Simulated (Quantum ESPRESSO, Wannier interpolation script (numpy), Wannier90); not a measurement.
# Fe: cost and accuracy of the Hall conductivities, part 3 of 3

Aim: repeat the whole chain for Fe with tighter settings, and see what each step buys.

Quantum ESPRESSO and Wannier90; PBE, plane waves, spinors with spin–orbit coupling; Wannier interpolation.

So far. Step 10 (SCF on spinors, Quantum ESPRESSO): The run ends ferromagnetic, in the typed pattern. Step 10 (SCF on spinors, Quantum ESPRESSO): Against the run before, the free energy moves by -42 meV an atom.

## 12. Berry-phase sums

Level of this step: Wannier interpolation of PBE plane-wave DFT on spinors with spin-orbit coupling, PseudoDojo norm-conserving fully relativistic potentials; rigid bands, intrinsic parts; majority spin along the axis (Wannier interpolation script (numpy)).

The same sums are made on Wannier90's model.

The input, berry.in:

```
seed = w
model = wannier90
reduce_mesh = true
fermi_energy = 18.34992
temperature = 300
threads = 8
electrons = 8
moments = -0.000 -0.000 2.322
meshes = 48 48 48  104 104 104  160 160 160
outer_window = 9.76 68.31
frozen_window = 9.76 22.35
broadening = 0.1
plane = -0.0 -0.5 -0.5  0 1 0  0 0 1
plane_points = 61
node_window = 0.2
node_mesh = 14
```

On the command line:

```bash
$ python berry.py berry.in
```

Output:

```text
Wannier interpolation of Berry-phase quantities

 bands 38, functions 18, k-points 512 (8 8 8), neighbours 12
 states in the outer window: 30 to 37; frozen: 10 to 12
 subspace: Omega_I = 10.2816 A^2 [...]; least singular value of the projections 2.33e-01; [...]; share on the trial orbitals 0.9836
 total spread 16.6693 A^2
   n      centre (A)                     spread (A^2)
   1    0.0000    0.0000    0.0000     1.3259
   2    0.0000    0.0000    0.0000     1.3634
   3    0.0000    0.0000    0.0000     1.4890
   4    0.0000    0.0000    0.0000     1.5416
   5    0.0000    0.0000    0.0000     1.4889
   6    0.0000    0.0000    0.0000     1.5416
[...]
sums are averaged over 16 operations of the point group (8 with time reversal)
 Fermi level of the model for 8 electrons at 300 K: 18.3397 eV (-10 meV from the typed one)
 model ready after 7 s

 anomalous Hall conductivity at the Fermi level (S/cm)
   mesh            T = 0: yz          zx          xy    |  T: yz          zx          xy       seconds   points summed
   48   48   48          0.0         0.0      -731.1  |         0.0         0.0      -738.0       6.8    110592
  104  104  104          0.0         0.0      -983.9  |         0.0         0.0      -748.3       6.4    100352
  160  160  160          0.0         0.0      -788.3  |         0.0         0.0      -755.3      20.2    328192
 mesh 48 48 48: spin Hall z:xy x:yz y:zx     107.5     655.5     649.3; orbital    1908.4    1923.0    1880.7; Nernst   0.000   0.000   0.155
 mesh 104 104 104: spin Hall z:xy x:yz y:zx     113.4     666.2     682.1; orbital    1935.4    1929.2    1921.2; Nernst   0.000   0.000   0.315
 mesh 160 160 160: spin Hall z:xy x:yz y:zx     106.9     633.9     628.5; orbital    1936.5    1938.0    1936.2; Nernst   0.000   0.000  -0.155
 largest part removed by the averaging on the shifted mesh 48 48 48 (noise of model and mesh): ahc 4, shc 225, ohc 28

 at the Fermi level, T = 300 K: states below 8.000, density of states 1.016 /eV a cell
 anomalous Nernst conductivity yz zx xy (A/(m K)):     0.000     0.000    -0.155
 plasma energies xx yy zz (eV):    6.426    6.426    6.404
 spin moment of the model (muB):    0.000    0.000    2.257
 orbital moment about the atoms (muB):   0.0000   0.0000   0.0561
 spin Hall conductivity ((hbar/e) S/cm); rows current, columns field
   x         0.0        0.0        0.0
             0.0        0.0      633.9
             0.0     -628.5        0.0
   y         0.0        0.0     -633.9
             0.0        0.0        0.0
           628.5        0.0        0.0
   z         0.0      106.9        0.0
          -106.9        0.0        0.0
             0.0        0.0        0.0
 orbital (atom-centred) Hall conductivity ((hbar/e) S/cm); rows current, columns field
   x         0.0        0.0        0.0
             0.0        0.0     1938.0
             0.0    -1936.2        0.0
   y         0.0        0.0    -1938.0
             0.0        0.0        0.0
          1936.2        0.0        0.0
   z         0.0     1936.5        0.0
         -1936.5        0.0        0.0
             0.0        0.0        0.0
[...]
curvature map on 61 x 61 points: largest |Omega| x y z (A^2)        4.9        4.9       14.8

 touching points of neighbouring bands within 0.2 eV: 16 found (3 s; the search isn't exhaustive)
    k (fractional)              lower band  E-EF (eV)  Chern number
  -0.0845   0.0845   0.0904        8      -0.199 line or unresolved
   0.0351   0.0351  -0.0351        9      -0.153       -1
  -0.4723  -0.4723   0.4723        6       0.048       +1
   0.2525  -0.2525   0.4653        7       0.155 line or unresolved
  -0.2525   0.2525   0.4653        7       0.155 line or unresolved
  -0.4799   0.4799   0.2552        7       0.182 line or unresolved
   0.4799  -0.4799   0.2552        7       0.182 line or unresolved
  -0.2157   0.2157  -0.3887        7      -0.175 line or unresolved
   0.2157  -0.2157  -0.3887        7      -0.175 line or unresolved
   0.4526  -0.4526  -0.2490        7       0.120 line or unresolved
  -0.4526   0.4526  -0.2490        7       0.120 line or unresolved
   0.2419  -0.2419  -0.4337        7       0.052 line or unresolved
  -0.2419   0.2419  -0.4337        7       0.052 line or unresolved
   0.4626  -0.4626   0.2518        7       0.148 line or unresolved
  -0.4626   0.4626   0.2518        7       0.148 line or unresolved
  -0.0351  -0.0351   0.0351        9      -0.153       +1

 done after 46 s
```

Run time: 47 s. Hardware: 8 threads of Arm Neoverse V2, shared host; peak memory 0.71 GiB.

The model follows the run's bands within 1.5 eV of the Fermi energy to 3.3 meV r.m.s. and 16 meV at worst, inside the 50 and 400 meV that were set as limits.

On the meshes from coarse to fine the Hall conductivity along the spin axis at 300 K reads -738, -748 and -755 S/cm. The last step changes it by under 1 %, so at the Fermi energy the sum has settled for this model.

On the meshes from coarse to fine the spin Hall component z:xy at 300 K reads 108, 113 and 107 (hbar/e) S/cm. The last step changes it by about 6 %.

## 13. Side by side

| run | Hall conductivity along the spin axis (S/cm) | spin Hall conductivity ((hbar/e) S/cm) | miss along the path near the Fermi energy, r.m.s. (eV) |
| --- | --- | --- | --- |
| 925.2 eV, SCF 8×8×8, Wannier 6×6×6 | -799 | 46 | 0.0142 |
| 1047.6 eV, SCF 10×10×10, Wannier 7×7×7 | -745 | 112 | 0.0068 |
| 1224.5 eV, SCF 13×13×13, Wannier 8×8×8 | -755 | 107 | 0.0033 |

The runs together. Table of anomalous Hall conductivity by shift of the Fermi energy, zero at the neutral filling:

| shift of the Fermi energy (eV) | 925.2 eV, SCF 8×8×8, Wannier 6×6×6 (S/cm) | 1047.6 eV, SCF 10×10×10, Wannier 7×7×7 (S/cm) | 1224.5 eV, SCF 13×13×13, Wannier 8×8×8 (S/cm) |
| --- | --- | --- | --- |
| -1.50 | 398 | 587 | 599 |
| -1.35 | 292 | -335 | -128 |
| -1.20 | -853 | -1046 | -1085 |
| -1.05 | -1387 | -1100 | -1286 |
| -0.95 | -1123 | -1056 | -1017 |
| -0.80 | 437 | 443 | 491 |
| -0.65 | 354 | 294 | 396 |
| -0.50 | -118 | -140 | -104 |
| -0.35 | -349 | -497 | -395 |
| -0.20 | -516 | -650 | -722 |
| -0.05 | -864 | -716 | -739 |
| 0.00 | -799 | -745 | -755 |
| 0.05 | -687 | -722 | -712 |
| 0.20 | -689 | -619 | -642 |
| 0.35 | -413 | -560 | -507 |
| 0.50 | -383 | -421 | -407 |
| 0.65 | -379 | -388 | -389 |
| 0.80 | -356 | -375 | -371 |
| 0.95 | -360 | -362 | -355 |
| 1.05 | -333 | -374 | -358 |
| 1.20 | -355 | -382 | -370 |
| 1.35 | -393 | -401 | -390 |
| 1.50 | -451 | -442 | -424 |

## 14. Summary of results

* Hall conductivity along the spin axis, 925.2 eV, SCF 8×8×8, Wannier 6×6×6: -799 S/cm
* Hall conductivity along the spin axis, 1047.6 eV, SCF 10×10×10, Wannier 7×7×7: -745 S/cm
* Hall conductivity along the spin axis, 1224.5 eV, SCF 13×13×13, Wannier 8×8×8: -755 S/cm

**Reading.** From the first to the last of the runs compared the Hall conductivity along the spin axis goes from -799 to -755 S/cm; the last two runs agree within 2 %. In doubt for 925.2 eV, SCF 8×8×8, Wannier 6×6×6: the spin Hall value (not converged in the mesh; on the coarsest mesh the averaging over the point group removed a part that isn't small against it). In doubt for 1047.6 eV, SCF 10×10×10, Wannier 7×7×7: the spin Hall value (on the coarsest mesh the averaging over the point group removed a part that isn't small against it). In doubt for 1224.5 eV, SCF 13×13×13, Wannier 8×8×8: the spin Hall value (on the coarsest mesh the averaging over the point group removed a part that isn't small against it). The spin Hall value goes 46? → 112? → 107? (? marks a value in doubt). The net moment goes 2.36 → 2.17 → 2.26 μB, and the miss along the path 14 → 6.8 → 3.3 meV. Only the intrinsic part is computed; wherever there are carriers, scattering adds side-jump and skew parts of either sign. The typed magnetic state was kept.

Computed beside measured (counted along the magnetisation):

| run | computed (S/cm) | measured | ratio |
| --- | --- | --- | --- |
| 925.2 eV, SCF 8×8×8, Wannier 6×6×6 | 799 | 1032 | 0.77 |
| 1047.6 eV, SCF 10×10×10, Wannier 7×7×7 | 745 | 1032 | 0.72 |
| 1224.5 eV, SCF 13×13×13, Wannier 8×8×8 | 755 | 1032 | 0.73 |

How well it matches: The last run gives 0.73 of the measured value, the right size but not more. The cited paper computes 753 S/cm itself, close to the value here, so the miss is not peculiar to this run. The direction of the moments in the measurement isn't matched here. Measured values hold side-jump and skew-scattering parts, disorder and temperature, and differ between samples; the intrinsic part is sensitive to where the functional puts states near the Fermi energy.

[Logs and program files are shortened in this print: banners, set-up blocks, solver, clock and traceback lines can be left out without a mark of their own.]

[Logs are printed without paths, hosts, clocks, repeated set-up lines and the standing remarks that a program may print on its own settings, such as how far it seeks lower states.]

[Hosts, paths, dates, database ids (printed as entryN), source tags and the programs' standing remarks are cut or masked in the printed files.]

[Where a cell is said to come from a database of computed structures, the database is the Materials Project.]

[Lattice constants of own cells that a recipe calls measured were typed without a cited source.]

[This study's Quantum ESPRESSO runs used version 7.5.]
